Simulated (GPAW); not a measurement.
**Collinear magnetic orders of ZnCr2S4 (Kalininite) with GPAW**

Does ZnCr2S4 (Kalininite) prefer parallel or opposed moments, or none?

Program: GPAW 26.7.0. Level of theory: PBE with U = 3.5 eV on Cr d; plane waves with GPAW's PAW setups, scalar-relativistic. Results are calculated unless marked as measured.

**1. The starting structure**

Symmetry: Fd-3m, No. 227, cubic system. Conventional cell: a = 9.986 Å, b = 9.986 Å, c = 9.986 Å, α = 90.00°, β = 90.00°, γ = 90.00°. Nearest to Zn lie 4 S at 2.32 Å. Nearest to Cr lie 6 S at 2.41 Å. S has 1 Zn at 2.32 Å and 3 Cr at 2.41 Å nearest. Farther neighbours and most contacts between anions are not listed.

Coordinates:

```cif
data_structure
_symmetry_space_group_name_H-M 'Fd-3m:1'
_symmetry_Int_Tables_number 227
_cell_length_a 9.9860
_cell_length_b 9.9860
_cell_length_c 9.9860
_cell_angle_alpha 90.000
_cell_angle_beta 90.000
_cell_angle_gamma 90.000
_cell_volume 995.81
loop_
_atom_site_label
_atom_site_type_symbol
_atom_site_symmetry_multiplicity
_atom_site_Wyckoff_symbol
_atom_site_fract_x
_atom_site_fract_y
_atom_site_fract_z
_atom_site_occupancy
Zn1 Zn 8 b 0.00000 0.00000 0.50000 1
Cr1 Cr 16 c 0.12500 0.12500 0.12500 1
S1 S 32 e 0.38420 0.88420 0.38420 1
```

**2. Order 1, typed as ferro ++++**

The parallel start comes first: it fits the smallest cell, keeps the most symmetry and shows whether parallel moments form. A Hubbard U of customary size acts on the open shell; it was not fitted to this crystal.

Input file order1.py:

```python
import json
import numpy as np
from ase import Atoms
from ase.parallel import paropen, parprint
from gpaw import GPAW

atoms = Atoms(['Zn', 'Zn', 'Cr', 'Cr', 'Cr', 'Cr', 'S', 'S', 'S', 'S', 'S', 'S', 'S', 'S'],
    cell=[[0.0, 4.993, 4.993],
         [4.993, 0.0, 4.993],
         [4.993, 4.993, 0.0]],
    scaled_positions=[[0.0, 0.0, 0.0],
         [0.25, 0.25, 0.25],
         [0.625, 0.625, 0.625],
         [0.125, 0.625, 0.625],
         [0.625, 0.625, 0.125],
         [0.625, 0.125, 0.625],
         [0.3842, 0.3842, 0.3842],
         [0.4026, 0.8658, 0.8658],
         [0.3842, 0.3842, 0.8474],
         [0.8658, 0.4026, 0.8658],
         [0.8474, 0.3842, 0.3842],
         [0.8658, 0.8658, 0.8658],
         [0.3842, 0.8474, 0.3842],
         [0.8658, 0.8658, 0.4026]],
    pbc=True,
    magmoms=[0.0, 0.0, 3.0, 3.0, 3.0, 3.0, 0.0, 0.0, 0.0, 0.0, 0.0, 0.0, 0.0, 0.0])
atoms.calc = GPAW(mode={'name': 'pw', 'ecut': 550},
    xc='PBE',
    kpts={'size': (4, 4, 4), 'gamma': True},
    occupations={'name': 'fermi-dirac', 'width': 0.1},
    convergence={'density': 1e-05, 'energy': 1e-05},
    maxiter=200,
    setups={'Cr': ':d,3.5'},
    txt='order1.txt')
e = atoms.get_potential_energy(force_consistent=True)
res = {'free_energy': e, 'energy_sigma0': atoms.get_potential_energy(), 'fermi_energy': atoms.calc.get_fermi_level()}
res['moments'] = atoms.get_magnetic_moments().tolist()
res['total'] = atoms.get_magnetic_moment()
parprint('site moments (muB):', np.round(res['moments'], 3))
parprint(f"total moment: {res['total']:.3f} muB")
parprint(f'free energy: {e:.6f} eV')
atoms.calc.write('order1.gpw')
with paropen('results.json', 'w') as f:
    json.dump(res, f)
```

On the command line:

```
$ OMP_NUM_THREADS=1 mpirun -n 2 gpaw python order1.py > order1.log
```

Log:

```text
site moments (muB): [ 0.01   0.01   3.029  3.029  3.029  3.029 -0.103 -0.103 -0.103 -0.103
 -0.103 -0.103 -0.103 -0.103]
total moment: 12.000 muB
free energy: -78.942431 eV

--- order1.txt ---
Input parameters:
  mode=PW(ecut=550),
  convergence={'density': 1e-05, 'energy': 1e-05},
  kpts=MonkhorstPack(size=(4, 4, 4), gamma=True),
  maxiter=200,
  occupations=Occupations(name='fermi-dirac', width=0.1),
  setups={'Cr': ':d,3.5'},
  xc=XC(name='PBE')

Diagonalizing LCAO Hamiltonian
Converting LCAO to pw mode

                                  S
                           S

                            S
                          Cr    S
                    S
                   Cr    S
                          S
                    Cr
                   S     Cr

               Zn

       Zn

Atoms  # Å, Bohr magnetons
|    | symbol |        x |        y |        z |    initial magnetic moments |
|----|--------|----------|----------|----------|-----------------------------|
|  0 |     Zn | 0.000000 | 0.000000 | 0.000000 | ( 0.0000,  0.0000,  0.0000) |
|  1 |     Zn | 2.496500 | 2.496500 | 2.496500 | ( 0.0000,  0.0000,  0.0000) |
|  2 |     Cr | 6.241250 | 6.241250 | 6.241250 | ( 0.0000,  0.0000,  3.0000) |
|  3 |     Cr | 6.241250 | 3.744750 | 3.744750 | ( 0.0000,  0.0000,  3.0000) |
|  4 |     Cr | 3.744750 | 3.744750 | 6.241250 | ( 0.0000,  0.0000,  3.0000) |
|  5 |     Cr | 3.744750 | 6.241250 | 3.744750 | ( 0.0000,  0.0000,  3.0000) |
|  6 |      S | 3.836621 | 3.836621 | 3.836621 | ( 0.0000,  0.0000,  0.0000) |
|  7 |      S | 8.645879 | 6.333121 | 6.333121 | ( 0.0000,  0.0000,  0.0000) |
|  8 |      S | 6.149379 | 6.149379 | 3.836621 | ( 0.0000,  0.0000,  0.0000) |
|  9 |      S | 6.333121 | 8.645879 | 6.333121 | ( 0.0000,  0.0000,  0.0000) |
| 10 |      S | 3.836621 | 6.149379 | 6.149379 | ( 0.0000,  0.0000,  0.0000) |
| 11 |      S | 8.645879 | 8.645879 | 8.645879 | ( 0.0000,  0.0000,  0.0000) |
| 12 |      S | 6.149379 | 3.836621 | 6.149379 | ( 0.0000,  0.0000,  0.0000) |
| 13 |      S | 6.333121 | 6.333121 | 8.645879 | ( 0.0000,  0.0000,  0.0000) |

Unit cell  # Å
| periodic |        x |        y |        z |  lengths |    angles |
|----------|----------|----------|----------|----------|-----------|
|      yes | 0.000000 | 4.993000 | 4.993000 | 7.061168 | 60.000000 |
|      yes | 4.993000 | 0.000000 | 4.993000 | 7.061168 | 60.000000 |
|      yes | 4.993000 | 4.993000 | 0.000000 | 7.061168 | 60.000000 |

Number of symmetries: 24

BZ-sampling:
  Number of BZ points: 64
  Number of IBZ points: 8

  Monkhorst-Pack size: [4, 4, 4]
  Monkhorst-Pack shift: [0.125, 0.125, 0.125]

K-points  # in reciprocal-cell coordinates
|   |                                coordinates |     weight |
|---|--------------------------------------------|------------|
| 0 | (  0.00000000,   0.00000000,   0.00000000) | 0.01562500 |
| 1 | (  0.25000000,   0.25000000,   0.00000000) | 0.09375000 |
| 2 | (  0.25000000,   0.25000000,   0.25000000) | 0.12500000 |
| 3 | (  0.50000000,   0.25000000,  -0.25000000) | 0.09375000 |
| 4 | (  0.50000000,   0.25000000,   0.25000000) | 0.18750000 |
| 5 | (  0.50000000,   0.50000000,   0.00000000) | 0.04687500 |
| 6 | (  0.50000000,   0.50000000,   0.25000000) | 0.37500000 |
| 7 | (  0.50000000,   0.50000000,   0.50000000) | 0.06250000 |

Plane wave coefficients: 7391
Cutoff: 550.0 eV

Spin-components: 2 (collinear spins)
Bands:           69
Projectors:      76
Spin-degeneracy: 1
Datatype:        complex128

Parallelization:
  kpt:    2
  domain: 1
  band:   1

Density:
  Valence electrons: 96.0
  Components: 2
  Grid points: [40 40 40]
  Charge: 0.0  # |e|

Potential:
  Grid points: [40 40 40]

species:
  Zn:
    name:    Zinc
    Z:       30.0
    valence: 12
    core:    18
    charge:  0.0  # [|e|]
    compensation charges:
      type: gauss
      rc: 0.37  # [Å]
      lmax: 2
    cutoffs:
      filter: 2.14  # [Å]
      core: 2.28  # [Å]
    projectors
    | kind |    occ | energy [eV] | rcut [Å] |
    |------|--------|-------------|----------|
    |   4s |  2.000 |      -5.977 |    1.286 |
    |   4p |  0.000 |      -1.117 |    1.270 |
    |   3d | 10.000 |     -10.142 |    1.180 |
    |    s |        |      21.234 |    1.286 |
    |    p |        |      26.095 |    1.270 |
    |    d |        |      17.070 |    1.180 |

    Using partial waves for Zn as LCAO basis

  Cr:
    name:    Chromium
    Z:       24.0
    valence: 6
    core:    18
    charge:  0.0  # [|e|]
    Hubbard: {U: 3.5,  # eV
              l: 2,
              scale: True}
    compensation charges:
      type: gauss
      rc: 0.35  # [Å]
      lmax: 2
    cutoffs:
      filter: 2.14  # [Å]
      core: 3.04  # [Å]
    projectors
    | kind |    occ | energy [eV] | rcut [Å] |
    |------|--------|-------------|----------|
    |   4s |  1.000 |      -4.007 |    1.164 |
    |   4p |  0.000 |      -0.989 |    1.217 |
    |   3d |  5.000 |      -2.913 |    1.111 |
    |    s |        |      23.205 |    1.164 |
    |    p |        |      26.223 |    1.217 |
    |    d |        |      24.299 |    1.111 |

    Using partial waves for Cr as LCAO basis

  S:
    name:    Sulfur
    Z:       16.0
    valence: 6
    core:    10
    charge:  0.0  # [|e|]
    compensation charges:
      type: gauss
      rc: 0.24  # [Å]
      lmax: 2
    cutoffs:
      filter: 1.77  # [Å]
      core: 1.66  # [Å]
    projectors
    | kind |    occ | energy [eV] | rcut [Å] |
    |------|--------|-------------|----------|
    |   3s |  2.000 |     -17.254 |    0.974 |
    |   3p |  4.000 |      -7.008 |    0.979 |
    |    s |        |       9.957 |    0.974 |
    |    p |        |      20.203 |    0.979 |
    |    d |        |       0.000 |    0.900 |

    Using partial waves for S as LCAO basis

Reference energy: -298913.122285  # eV

eigensolver:
  PPCG
  Converge bands: occupied
  niter=2

density mixing:
  MSR1-Mixer
  Pratt-step length: 0.05
  Maximum mixing coefficient: 0.75
  Old densities: 10
  SVD Regularization: 0.005
  Good broyden scale: 1.0
  Trust region scale: 1.0
  Backstep threshold: 4.0
  History deletion threshold: 6.0
  Fourier metric: weight=20.0, sigma=0.015

occupation numbers:
  Fermi-Dirac:
    width: 0.1000  # eV

poisson solver:
  ecut: 4400.0  # eV

xc functional:
  name: PBE with 2 nearest neighbor stencil

convergence criteria:
- Maximum integral of absolute [dens]ity change: 1e-05 electrons / valence electron
- Maximum [total energy] change in last 3 cyles: 1e-05 eV / valence electron
- Maximum integral of absolute [eigenst]ate change: 4e-08 eV^2 / valence electron
maximum number of iterations: 200

SCF iterations
|iter     |      energy | eigst |  dens |  magmom |
|---------|-------------|-------|-------|---------|
|iter:   1|  -76.106051 | +0.68 |       | +11.9342|
|iter:   2|  -75.165952 | -0.23 | -0.77 | +11.9432|
|iter:   3|  -76.353796 | -0.45 | -0.82 | +11.9207|
|iter:   4|  -78.278850 | -0.54 | -1.10 | +11.9588|
|iter:   5|  -78.886268 | -1.41 | -1.45 | +11.9852|
|iter:   6|  -78.927066 | -2.31 | -2.15 | +11.9972|
|iter:   7|  -78.934020 | -2.89 | -2.49 | +11.9999|
|iter:   8|  -78.939657 | -2.99 | -2.56 | +12.0017|
|iter:   9|  -78.941016 | -3.34 | -2.87 | +12.0004|
|iter:  10|  -78.941967 | -3.43 | -3.00 | +11.9998|
|iter:  11|  -78.942022 | -4.04 | -3.65 | +11.9996|
|iter:  12|  -78.942039c| -4.43 | -4.15 | +11.9998|
|iter:  13|  -78.942045c| -4.79 | -4.34 | +11.9998|
|iter:  14|  -78.942048c| -5.02 | -4.80 | +11.9998|
|iter:  15|  -78.942050c| -5.32 | -5.23c| +11.9998|
|iter:  16|  -78.942050c| -5.53 | -5.54c| +11.9998|
|iter:  17|  -78.942051c| -5.80 | -5.63c| +11.9998|
|iter:  18|  -78.942051c| -6.01 | -5.74c| +11.9998|
|iter:  19|  -78.942051c| -6.24 | -6.13c| +11.9998|
|iter:  20|  -78.942051c| -6.48 | -6.17c| +11.9998|
|iter:  21|  -78.942051c| -6.70 | -6.14c| +11.9998|
|iter:  22|  -78.942051c| -6.87 | -6.41c| +11.9998|
|iter:  23|  -78.942051c| -7.01 | -6.38c| +11.9998|
|iter:  24|  -78.942051c| -7.21 | -6.77c| +11.9998|
|iter:  25|  -78.942051c| -7.33 | -7.06c| +11.9998|
|iter:  26|  -78.942051c| -7.53c| -7.15c| +11.9998|

Converged in 26 steps
Energy contributions relative to reference atoms: (reference = -298913.122285)

Energy contributions:
  Kinetic:          62.649005
  Coulomb:         -71.141848
  Zero:              0.874514
  External:          0.000000
  Xc:              -71.323342
  Entropy:          -0.000761
  Spinorbit:         0.000000
  ----------------------------
  Free energy:     -78.942431
  Extrapolated:    -78.942051

dipole moment: (-4.543526, -4.543526, -4.543526)  # |e|*Ang

Total magnetic moment: (0.000000, 0.000000, 11.999795)

Local magnetic moments
|        x |        y |         z |
|----------|----------|-----------|
| 0.000000 | 0.000000 |  0.010172 |  # Zn   0
| 0.000000 | 0.000000 |  0.010172 |  # Zn   1
| 0.000000 | 0.000000 |  3.028508 |  # Cr   2
| 0.000000 | 0.000000 |  3.028508 |  # Cr   3
| 0.000000 | 0.000000 |  3.028508 |  # Cr   4
| 0.000000 | 0.000000 |  3.028508 |  # Cr   5
| 0.000000 | 0.000000 | -0.102626 |  # S    6
| 0.000000 | 0.000000 | -0.102626 |  # S    7
| 0.000000 | 0.000000 | -0.102626 |  # S    8
| 0.000000 | 0.000000 | -0.102626 |  # S    9
| 0.000000 | 0.000000 | -0.102626 |  # S   10
| 0.000000 | 0.000000 | -0.102626 |  # S   11
| 0.000000 | 0.000000 | -0.102626 |  # S   12
| 0.000000 | 0.000000 | -0.102626 |  # S   13

Fermi level: 6.299
Eigenvalues  # (at kpt = [0.000, 0.000, 0.000])
| band index |      eig [eV] | occ [0-1] |      eig [eV] | occ [0-1] |
|------------|---------------|-----------|---------------|-----------|
|          0 |        -8.073 |     1.000 |        -8.111 |     1.000 |
|        ... |               |           |               |           |
|         40 |         3.203 |     1.000 |         5.571 |     0.999 |
|         41 |         3.203 |     1.000 |         5.571 |     0.999 |
|         42 |         3.352 |     1.000 |         6.754 |     0.010 |
|         43 |         3.352 |     1.000 |         7.823 |     0.000 |
|         44 |         3.352 |     1.000 |         7.823 |     0.000 |
|         45 |         3.707 |     1.000 |         8.761 |     0.000 |
|         46 |         3.707 |     1.000 |         8.910 |     0.000 |
|         47 |         3.707 |     1.000 |         8.910 |     0.000 |
|         48 |         4.135 |     1.000 |         8.910 |     0.000 |
|         49 |         4.135 |     1.000 |         9.829 |     0.000 |
|         50 |         4.135 |     1.000 |         9.829 |     0.000 |
|         51 |         5.702 |     0.997 |         9.829 |     0.000 |
|         52 |         5.702 |     0.997 |         9.848 |     0.000 |
|         53 |         5.702 |     0.997 |         9.848 |     0.000 |
|         54 |         8.330 |     0.000 |         9.848 |     0.000 |
|         55 |         8.330 |     0.000 |        10.248 |     0.000 |
|        ... |               |           |               |           |
|         68 |        11.281 |     0.000 |        11.458 |     0.000 |

Gap: 1.052 eV
Transition (v -> c):
  (s=0, k=0, n=53, [0.00, 0.00, 0.00]) -> (s=1, k=0, n=42, [0.00, 0.00, 0.00])
No difference between direct/indirect transitions
```

The job ended after 8.5 min (2 MPI ranks of Arm Neoverse N1, shared host; peak memory 0.87 GiB; 16 min of CPU time).

Spin moment in the augmentation sphere by atom:

```
atom  spin moment in the augmentation sphere (μB)
 Zn1                                         0.01
 Zn2                                         0.01
 Cr3                                         3.03
 Cr4                                         3.03
 Cr5                                         3.03
 Cr6                                         3.03
  S7                                        -0.10
  S8                                        -0.10
  S9                                        -0.10
 S10                                        -0.10
 S11                                        -0.10
 S12                                        -0.10
 S13                                        -0.10
 S14                                        -0.10
```

This step gave:

* magnetization: 12.00 μB
* final state: ferromagnetic

After 26 cycles the largest moment stands at 3.03 μB.

**3. Run 2 (antiferro ++--)**

Another pattern of signs weighs the neighbour shells otherwise.

order2.py is the script of step 2 with these lines changed:

```diff
@@ -25,3 +25,3 @@
     pbc=True,
-    magmoms=[0.0, 0.0, 3.0, 3.0, 3.0, 3.0, 0.0, 0.0, 0.0, 0.0, 0.0, 0.0, 0.0, 0.0])
+    magmoms=[0.0, 0.0, 3.0, 3.0, -3.0, -3.0, 0.0, 0.0, 0.0, 0.0, 0.0, 0.0, 0.0, 0.0])
 atoms.calc = GPAW(mode={'name': 'pw', 'ecut': 550},
@@ -33,3 +33,3 @@
     setups={'Cr': ':d,3.5'},
-    txt='order1.txt')
+    txt='order2.txt')
 e = atoms.get_potential_energy(force_consistent=True)
@@ -41,3 +41,3 @@
 parprint(f'free energy: {e:.6f} eV')
-atoms.calc.write('order1.gpw')
+atoms.calc.write('order2.gpw')
 with paropen('results.json', 'w') as f:
```

On the command line:

```
$ OMP_NUM_THREADS=1 mpirun -n 2 gpaw python order2.py > order2.log
```

Log:

```text
Input parameters:
  mode=PW(ecut=550),
  convergence={'density': 1e-05, 'energy': 1e-05},
  kpts=MonkhorstPack(size=(4, 4, 4), gamma=True),
  maxiter=200,
  occupations=Occupations(name='fermi-dirac', width=0.1),
  setups={'Cr': ':d,3.5'},
  xc=XC(name='PBE')

Diagonalizing LCAO Hamiltonian
Converting LCAO to pw mode

                                  S
                           S

                            S
                          Cr    S
                    S
                   Cr    S
                          S
                    Cr
                   S     Cr

               Zn

       Zn

Atoms  # Å, Bohr magnetons
|    | symbol |        x |        y |        z |    initial magnetic moments |
|----|--------|----------|----------|----------|-----------------------------|
|  0 |     Zn | 0.000000 | 0.000000 | 0.000000 | ( 0.0000,  0.0000,  0.0000) |
|  1 |     Zn | 2.496500 | 2.496500 | 2.496500 | ( 0.0000,  0.0000,  0.0000) |
|  2 |     Cr | 6.241250 | 6.241250 | 6.241250 | ( 0.0000,  0.0000,  3.0000) |
|  3 |     Cr | 6.241250 | 3.744750 | 3.744750 | ( 0.0000,  0.0000,  3.0000) |
|  4 |     Cr | 3.744750 | 3.744750 | 6.241250 | ( 0.0000,  0.0000, -3.0000) |
|  5 |     Cr | 3.744750 | 6.241250 | 3.744750 | ( 0.0000,  0.0000, -3.0000) |
|  6 |      S | 3.836621 | 3.836621 | 3.836621 | ( 0.0000,  0.0000,  0.0000) |
|  7 |      S | 8.645879 | 6.333121 | 6.333121 | ( 0.0000,  0.0000,  0.0000) |
|  8 |      S | 6.149379 | 6.149379 | 3.836621 | ( 0.0000,  0.0000,  0.0000) |
|  9 |      S | 6.333121 | 8.645879 | 6.333121 | ( 0.0000,  0.0000,  0.0000) |
| 10 |      S | 3.836621 | 6.149379 | 6.149379 | ( 0.0000,  0.0000,  0.0000) |
| 11 |      S | 8.645879 | 8.645879 | 8.645879 | ( 0.0000,  0.0000,  0.0000) |
| 12 |      S | 6.149379 | 3.836621 | 6.149379 | ( 0.0000,  0.0000,  0.0000) |
| 13 |      S | 6.333121 | 6.333121 | 8.645879 | ( 0.0000,  0.0000,  0.0000) |

Number of symmetries: 4

BZ-sampling:
  Number of BZ points: 64
  Number of IBZ points: 18

  Monkhorst-Pack size: [4, 4, 4]
  Monkhorst-Pack shift: [0.125, 0.125, 0.125]

Plane wave coefficients: 7391
Cutoff: 550.0 eV

Spin-components: 2 (collinear spins)
Bands:           62
Projectors:      76
Spin-degeneracy: 1
Datatype:        complex128

Parallelization:
  kpt:    2
  domain: 1
  band:   1

Density:
  Valence electrons: 96.0
  Components: 2
  Grid points: [40 40 40]
  Charge: 0.0  # |e|

Potential:
  Grid points: [40 40 40]

[... setups left out ...]
Reference energy: -298913.122285  # eV

convergence criteria:
- Maximum integral of absolute [dens]ity change: 1e-05 electrons / valence electron
- Maximum [total energy] change in last 3 cyles: 1e-05 eV / valence electron
- Maximum integral of absolute [eigenst]ate change: 4e-08 eV^2 / valence electron
maximum number of iterations: 200

SCF iterations
|iter     |      energy | eigst |  dens |  magmom |
|---------|-------------|-------|-------|---------|
|iter:   1|  -75.917282 | +0.70 |       |  +0.0000|
|iter:   2|  -74.969984 | -0.18 | -0.80 |  -0.0000|
|iter:   3|  -76.176393 | -0.40 | -0.86 |  +0.0000|
|iter:   4|  -78.234604 | -0.52 | -1.13 |  +0.0000|
|iter:   5|  -78.726494 | -1.37 | -1.56 |  +0.0000|
|iter:   6|  -78.778113 | -2.04 | -2.17 |  +0.0000|
|iter:   7|  -78.785478 | -2.51 | -2.45 |  -0.0000|
|iter:   8|  -78.790492 | -3.01 | -2.68 |  +0.0000|
|iter:   9|  -78.792720 | -3.20 | -2.81 |  -0.0000|
|iter:  10|  -78.793007 | -3.64 | -3.27 |  +0.0000|
|iter:  11|  -78.793077c| -4.12 | -3.77 |  -0.0000|
|iter:  12|  -78.793094c| -4.39 | -3.88 |  +0.0000|
|iter:  13|  -78.793105c| -4.78 | -4.21 |  +0.0000|
|iter:  14|  -78.793109c| -5.05 | -4.53 |  -0.0000|
|iter:  15|  -78.793111c| -5.34 | -4.88 |  -0.0000|
|iter:  16|  -78.793112c| -5.56 | -5.32c|  -0.0000|
|iter:  17|  -78.793112c| -5.89 | -5.34c|  -0.0000|
|iter:  18|  -78.793112c| -6.12 | -5.60c|  -0.0000|
|iter:  19|  -78.793113c| -6.35 | -5.86c|  -0.0000|
|iter:  20|  -78.793113c| -6.62 | -6.03c|  +0.0000|
```

Wall time 14 min (2 MPI ranks); peak memory 1 GiB.

The run was cut off at its time limit.

It was cut off while still iterating. More time helps where the residual falls; where it has stalled, the mixing must change.

(Continued in part 2 of 2.)

[Logs and program files are shortened in this print: banners, set-up blocks, solver, clock and traceback lines can be left out without a mark of their own.]

[Logs are printed without paths, hosts, clocks, repeated set-up lines and the standing remarks that a program may print on its own settings, such as how far it seeks lower states.]

[Hosts, paths, dates, database ids (printed as entryN), source tags and the programs' standing remarks are cut or masked in the printed files.]

[Where a cell is said to come from a database of computed structures, the database is the Materials Project.]
